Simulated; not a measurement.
# Optical spectrum of TiBr2 (model structure), level by level

Settings are changed, step by step, from a base run on TiBr2 (model structure). The structure is a model built here, which may or may not match a known phase.

Calculated with an electronic-structure code; DFT, PBE, plane-wave PAW, default files, scalar-relativistic, independent-particle optical response without local fields.

## 1. Starting point

The cell holds 3 atoms: 2 Br and 1 Ti. Its edges and angles: a = 3.559 Å, b = 3.559 Å, c = 30.302 Å, α = 90.0°, β = 90.0°, γ = 120.0°. All I replaced by Br in a single layer of TiI2. Vacuum lies along c. The height across the vacuum is the one that the program set for its solve, not the one typed.

## 2. Relaxation

The structure was built or cut out here, so it is relaxed before any spectrum is computed.

This step: DFT, PBE, plane-wave PAW, default files, scalar-relativistic, relaxation.

input.yaml

```yaml
crystal:
  lattice:
    - [3.55900829, 0.0, 0.0]
    - [-1.77950415, 3.0821916, 0.0]
    - [0.0, 0.0, 19.52650579]
  atoms:
    - { symbol: Br, position: [0.0, 0.0, 0.58324962] }
    - { symbol: Br, position: [0.66666667, 0.33333333, 0.41675038] }
    - { symbol: Ti, position: [0.33333333, 0.66666667, 0.5] }
  periodic: [true, true, false]
kpoints:
  mp_grid: { grid: [9, 9, 1] }
scf:
  occupations: { method: fermi_dirac, width: 0.05 }
hamiltonian:
  xc: pbe
  pseudopotentials: { kind: paw }
output:
  forces: true
  stress: true
relax:
  f_tol: 0.02
  max_steps: 50
  cell: {}
```

Command:

```
dft run input.yaml --threads 4 --pin off --max-ram 8192MiB --backend cpu --events-out ev --progress --plain --runs-dir out
```

Numbers of over 12 decimals in the logs are rounded to 6 here.

The program printed:

```text
[...]
F+E_penalty+E_count = -8069.14252001 eV   max|allowed force component| = 4.483e-3 eV/Å   (the final SCF, on the basis selected at the relaxed cell)
  cell:  # Å, volume = 322.6171 Å³
    - [3.506231, 2.8439433411299225e-9, 0]
    - [-1.753116, 3.036485, 0]
    - [0, 0, 30.302297]
  atoms:
    - { symbol: Br, position: [1.4107783969008531e-18, 1.687505996577594e-18, 0.377918] }
    - { symbol: Br, position: [0.666667, 0.333333, 0.266472] }
    - { symbol: Ti, position: [0.333333, 0.666667, 0.322195] }
[key lines of the parts left out:]
SCF converged after 6 iterations
Free energy (F): -8069.142520 eV
Fermi energy:    -3.776247 eV
P = ½ c Tr σ = -0.0083 N/m
```

Elapsed: 2.7 s, on 4 threads of AMD EPYC 9R45, shared host; peak memory 0.7 GiB.

With the open boundary the program solves in a cell lengthened to 30.3 Å along the normal; volumes below are of that cell.

The steps of the relaxation:

```tsv
step	energy less that of the first step (eV)	largest force component (eV/Å)	volume (Å³)
1	0.0000	0.2478	332.40
2	-0.0125	0.1278	326.93
3	-0.0159	0.0228	325.03
4	-0.0166	0.0043	322.62
5*	-0.0164	0.0045	322.62
```

Relaxation steps marked * repeat the geometry before them on a plane-wave basis chosen anew for their cell, so energy and pressure can jump there.

The run keeps the 12 symmetry operations that it works with, so distortions that break them were not tested.

```tsv
cell as run	before	after	change
a (Å)	3.559	3.506	-1.5 %
b (Å)	3.559	3.506	-1.5 %
```

The atoms that moved most (Å, along periodic axes as changes of fractional coordinates times the final cell, across vacuum about the mean position):

```tsv
atom	dx	dy	dz	length
Br1	0.000	0.000	0.063	0.063
Br2	0.000	0.000	-0.063	0.063
```

The relaxed structure:

```cif
data_structure
_symmetry_space_group_name_H-M 'P 1'
_symmetry_Int_Tables_number 1
_cell_length_a 3.5062
_cell_length_b 3.5062
_cell_length_c 30.3023
_cell_angle_alpha 90.000
_cell_angle_beta 90.000
_cell_angle_gamma 120.000
_cell_volume 322.62
loop_
_atom_site_label
_atom_site_type_symbol
_atom_site_fract_x
_atom_site_fract_y
_atom_site_fract_z
_atom_site_occupancy
Br1 Br 0.00000 0.00000 0.37792 1
Br2 Br 0.66667 0.33333 0.26647 1
Ti3 Ti 0.33333 0.66667 0.32220 1
```

The relaxation ends with a largest force component of 0.0045 eV/Å.

## 3. Spectrum

The spectrum is a sum over vertical transitions between filled and empty bands at the fixed density, so many empty bands are needed.

This step: DFT, PBE, plane-wave PAW, default files, scalar-relativistic, independent-particle optical response without local fields.

input.yaml

```yaml
crystal:
  lattice:
    - [3.5062313945, 2.8e-09, 0.0]
    - [-1.7531156997, 3.0364854577, 0.0]
    - [0.0, 0.0, 18.38]
  atoms:
    - { symbol: Br, position: [0.0, 0.0, 0.5918683911] }
    - { symbol: Br, position: [0.6666666667, 0.3333333333, 0.4081316089] }
    - { symbol: Ti, position: [0.3333333333, 0.6666666667, 0.5] }
kpoints:
  mp_grid: { grid: [12, 12, 1] }
scf:
  occupations: { method: fermi_dirac, width: 0.05 }
hamiltonian:
  xc: pbe
  pseudopotentials: { kind: paw }
output:
  optics:
    e_range: [0, 15]
    de: 0.05
    sigma: 0.15
    drude_damping: 0.05
    nscf_kmesh: { grid: [21, 21, 1] }
    bands: { spectra_wanted_up_to: 15 }
```

The program printed:

```text
[...]
Crystal: 3 atoms, lattice volume = 195.685 Å³
Basis set: ecut = 420 eV, 3811 PW (Γ)
Bands: 17, of which v1, the nominal top of the filled ones, is band 13 counted from 1 (12 counted from 0)
[...]
k-points: 19 of 144
[...]
SCF 1 converged in 9 iterations: F = -8069.149528 eV  dr2 = 6.78e-12
[...]
SCF converged after 9 iterations
Free energy (F): -8069.149528 eV
[...]
Fermi energy:    0.685727 eV
[...]
(head of the table of spectra)
# intraband_term = drude
# n_periodic_directions = 2
# eps1_interband_at_0(xx yy zz xy xz yz) = 86.691126 86.691126 2.634291 0.000000 0.000000 -0.000000
# eps1_interband_at_0_completed(xx yy zz) = 86.702158 86.702158 2.644077
# k_sum = mesh_cells
# eps2_relative_error = 0.0003
# drude_weight_relative_error = 0.0013
# eps1_interband_at_0_relative_error = 0.0037
# f_sum_interband_n_eff(xx yy zz) = 19.417802 19.417802 20.381267
# f_sum_interband_n_eff_momentum_only(xx yy zz) = 17.654049 17.654049 18.476440
# fermi_ev = 0.673878
# fermi_mp_grid = 21 21 1
# fermi_mp_shift = 0 0 0
# occupation_method = fermi_dirac
# smearing_width_ev = 5e-2
# drude_damping_ev = 5e-2
# drude_plasma_energy_squared_ev2(xx yy zz xy xz yz) = 5.682651 5.682651 0.000000 0.000000 0.000000 0.000000
# drude_plasma_energy_ev(xx yy zz) = 2.383831 2.383831 0.000000
# f_sum_intraband_n_eff(xx yy zz) = 0.806480 0.806480 0.000000
# f_sum_n_eff(xx yy zz) = 20.224282 20.224282 20.381267 of n_electrons = 26.000000
```

Wall time 15 s (4 threads); peak memory 1.7 GiB.

Read-outs, printed or worked out from the files:

- strongest absorbance peak: 11.55 eV
- peak absorbance: 17.92 %
- bands summed: 67
- spectra valid up to: 21.42 eV
- program's estimate of the k-sum error in Im epsilon: 0.03 %
- electrons in the f-sum: 20.22

The absorbance of the free sheet, E ∥ x or y has structure finer than the step of the table below, so its rows give means over 0.5 eV, whole bins alone (the curve runs from 0.3 to 15 eV). Peaks (eV: height): 5.50: 12.1, 8.20: 13.7, 9.90: 16.7, 11.55: 17.9, 12.55: 13.5.

The absorbance of the free sheet, E ∥ x or y by photon energy; means over each step:

photon energy (eV), absorbance of the free sheet, E ∥ x or y (%) and a bar:
```
      1.0        0.8 #
      1.5        0.7 #
      2.0        0.4 
      2.5        0.3 
      3.0        1.1 ##
      3.5        0.9 #
      4.0        1.0 #
      4.5        4.2 #######
      5.0        6.8 ############
      5.5       11.7 #####################
      6.0       11.2 ####################
      6.5        9.2 #################
      7.0        5.9 ##########
      7.5        5.5 ##########
      8.0       11.9 ######################
      8.5       11.5 #####################
      9.0       10.0 ##################
      9.5       10.1 ##################
     10.0       14.4 ##########################
     10.5       11.9 ######################
     11.0       13.9 ##########################
     11.5       16.3 ##############################
     12.0       11.6 #####################
     12.5       12.4 #######################
     13.0       11.6 #####################
     13.5       10.4 ###################
     14.0        8.4 ###############
     14.5        5.9 ##########
```

## 4. Uniaxial strain, x -2.0 %

Deforming the cell changes overlaps and with them gaps and oscillator strengths.

input.yaml, the sections that differ from step 3:

```yaml
crystal:
  lattice:
    - [3.4361067666, 2.8e-09, 0.0]
    - [-1.7180533857, 3.0364854577, 0.0]
    - [0.0, 0.0, 18.38]
  atoms:
    - { symbol: Br, position: [0.0, 0.0, 0.5918683911] }
    - { symbol: Br, position: [0.6666666667, 0.3333333333, 0.4081316089] }
    - { symbol: Ti, position: [0.3333333333, 0.6666666667, 0.5] }
output:
  optics:
    e_range: [0, 15]
    de: 0.05
    sigma: 0.15
    drude_damping: 0.05
    nscf_kmesh: { grid: [22, 22, 1] }
    bands: { spectra_wanted_up_to: 15 }
# kpoints, scf, hamiltonian: as in step 3
```

The program printed:

```text
[...]
Crystal: 3 atoms, lattice volume = 191.771 Å³
Basis set: ecut = 420 eV, 3743 PW (Γ)
Bands: 17, of which v1, the nominal top of the filled ones, is band 13 counted from 1 (12 counted from 0)
[...]
k-points: 43 of 144
[...]
SCF 1 converged in 10 iterations: F = -8069.140680 eV  dr2 = 1.86e-12
[...]
SCF converged after 10 iterations
Free energy (F): -8069.140680 eV
[...]
Fermi energy:    0.787646 eV
[...]
(head of the table of spectra)
# intraband_term = drude
# n_periodic_directions = 2
[...]
# eps1_interband_at_0_completed(xx yy zz) = 88.482534 81.453726 2.683210
# k_sum = mesh_cells
# eps2_relative_error = 0.0003
# drude_weight_relative_error = 0.0038
# eps1_interband_at_0_relative_error = 0.0037
# f_sum_interband_n_eff(xx yy zz) = 19.423761 19.467676 20.403443
# f_sum_interband_n_eff_momentum_only(xx yy zz) = 17.673468 17.689530 18.491980
# fermi_ev = 0.775565
# fermi_mp_grid = 22 22 1
# fermi_mp_shift = 0 0 0
# occupation_method = fermi_dirac
# smearing_width_ev = 5e-2
# drude_damping_ev = 5e-2
[...]
# drude_plasma_energy_ev(xx yy zz) = 2.415254 2.355312 0.000000
# f_sum_intraband_n_eff(xx yy zz) = 0.811324 0.771553 0.000000
# f_sum_n_eff(xx yy zz) = 20.235085 20.239229 20.403443 of n_electrons = 26.000000
```

It took 29 s on 4 threads; peak memory 2.8 GiB.

Numbers from this step:

```
strongest absorbance peak : 11.58 eV
peak absorbance           : 17.75 %
bands summed              : 66
spectra valid up to       : 21.40 eV
electrons in the f-sum    : 20.24
```

The atoms keep their fractional positions in the strained cell; they aren't relaxed.

The strongest peak goes from 11.5 to 11.6 eV, at 1.9 times the base run's time.

## 5. One more variant

In this try the input is made faulty on purpose, to show what that does.

Changes to input.yaml since step 4:

```diff
@@ -2,4 +2,4 @@
   lattice:
-    - [3.4361067666, 2.8e-09, 0.0]
-    - [-1.7180533857, 3.0364854577, 0.0]
+    - [3.5062313945, 2.8e-09, 0.0]
+    - [-1.7531156997, 3.0364854577, 0.0]
     - [0.0, 0.0, 18.38]
@@ -13,2 +13,3 @@
   occupations: { method: fermi_dirac, width: 0.05 }
+  max_iter: 60
 hamiltonian:
@@ -20,5 +21,5 @@
     de: 0.05
-    sigma: 0.15
+    sigma: "0.1 nm"
     drude_damping: 0.05
-    nscf_kmesh: { grid: [22, 22, 1] }
+    nscf_kmesh: { grid: [21, 21, 1] }
     bands: { spectra_wanted_up_to: 15 }
```

The program printed:

```text
Error: YAML parse error: error: line 22 column 12: expected [energy], got [length] (`nm`)
  --> <input>:22:12
   |
20 |     e_range: [0, 15]
21 |     de: 0.05
22 |     sigma: "0.1 nm"
   |            ^ expected [energy], got [length] (`nm`)
23 |     drude_damping: 0.05
24 |     nscf_kmesh: { grid: [21, 21, 1] }
   |
```

Run time: 0.02 s. Hardware: 4 threads; peak memory 0.036 GiB.

The run ended with an error.

The program's message: “Error: YAML parse error: error: line 22 column 12: expected [energy], got [length] (`nm`)”

The change that led to it: output.optics.sigma = "0.1 nm".

The base run's input doesn't have this fault.

## 6. Spin-orbit coupling

Does spin-orbit coupling matter here? It needs spinor wave functions, so it costs several times more.

This step: DFT, PBE, plane-wave PAW, default files, with spin-orbit coupling, independent-particle optical response without local fields.

Changes to input.yaml since step 5:

```diff
@@ -13,6 +13,8 @@
   occupations: { method: fermi_dirac, width: 0.05 }
-  max_iter: 60
 hamiltonian:
   xc: pbe
-  pseudopotentials: { kind: paw }
+  pseudopotentials: { kind: paw_fr }
+magnetization:
+  noncollinear: true
+  spin_orbit: true
 output:
@@ -21,3 +23,3 @@
     de: 0.05
-    sigma: "0.1 nm"
+    sigma: 0.15
     drude_damping: 0.05
```

The program printed:

```text
[...]
Crystal: 3 atoms, lattice volume = 195.685 Å³
Basis set: ecut = 420 eV, 3811 PW (Γ)
Bands: 34, of which v1, the nominal top of the filled ones, is band 26 counted from 1 (25 counted from 0)
[...]
k-points: 19 of 144
[...]
SCF 1 converged in 11 iterations: F = -8069.937842 eV  dr2 = 7.07e-12
[...]
SCF converged after 11 iterations
Magnetization: |M| = 0.0000 μB,  M = (+0.0000, +0.0000, +0.0000) μB
[...]
Free energy (F): -8069.937842 eV
[...]
Fermi energy:    0.689427 eV
[...]
(head of the table of spectra)
# intraband_term = drude
# n_periodic_directions = 2
[...]
# eps1_interband_at_0_completed(xx yy zz) = 95.669660 95.669660 2.646045
# k_sum = mesh_cells
# eps2_relative_error = 0.0003
# drude_weight_relative_error = 0.0023
# eps1_interband_at_0_relative_error = 0.0037
# f_sum_interband_n_eff(xx yy zz) = 19.435316 19.435316 20.365882
# f_sum_interband_n_eff_momentum_only(xx yy zz) = 17.661552 17.661552 18.456454
# fermi_ev = 0.677819
# fermi_mp_grid = 21 21 1
# fermi_mp_shift = 0 0 0
# occupation_method = fermi_dirac
# smearing_width_ev = 5e-2
# drude_damping_ev = 5e-2
[...]
# drude_plasma_energy_ev(xx yy zz) = 2.332664 2.332664 0.000000
# f_sum_intraband_n_eff(xx yy zz) = 0.772231 0.772231 0.000000
# f_sum_n_eff(xx yy zz) = 20.207547 20.207547 20.365882 of n_electrons = 26.000000
```

It took 2.1 min on 4 threads; peak memory 2.8 GiB; 7.7 min of CPU time.

Read-outs, printed or worked out from the files:

```
strongest absorbance peak : 11.51 eV
peak absorbance           : 17.34 %
bands summed              : 133
spectra valid up to       : 21.41 eV
electrons in the f-sum    : 20.21
```

The absorbance of the free sheet has structure finer than the step of the table below, so its rows give means over 0.5 eV, whole bins alone (the curve runs from 0.3 to 15 eV). Peaks (eV: height): base run 5.50: 12.1, 8.20: 13.7, 9.90: 16.7, 11.55: 17.9, 12.55: 13.5; spin-orbit coupling 5.65: 11.8, 8.15: 13.5, 9.85: 16.1, 11.50: 17.3.

The runs together. Absorbance of the free sheet against photon energy; means over each step:

```tsv
photon energy (eV)	base run (%)	spin-orbit coupling (%)
1.0	0.773	0.788
1.5	0.687	0.688
2.0	0.443	0.443
2.5	0.332	0.416
3.0	1.13	1.06
3.5	0.873	0.872
4.0	0.981	1.31
4.5	4.22	4.11
5.0	6.76	7.28
5.5	11.7	11.1
6.0	11.2	11.1
6.5	9.24	9.18
7.0	5.89	5.91
7.5	5.49	5.74
8.0	11.9	12.0
8.5	11.5	11.2
9.0	10.0	10.0
9.5	10.1	10.5
10.0	14.4	14.1
10.5	11.9	11.8
11.0	13.9	14.2
11.5	16.3	15.9
12.0	11.6	11.8
12.5	12.4	12.2
13.0	11.6	11.6
13.5	10.4	10.5
14.0	8.40	8.45
14.5	5.88	5.99
```

The strongest peak stays at 11.5 eV, at 8.4 times the base run's time.

(Part 1 of 2 ends here.)

[Logs are printed without paths, hosts, clocks, repeated set-up lines and the standing remarks that a program may print on its own settings, such as how far it seeks lower states.]

[Hosts, paths, dates, database ids (printed as entryN), source tags and the programs' standing remarks are cut or masked in the printed files.]
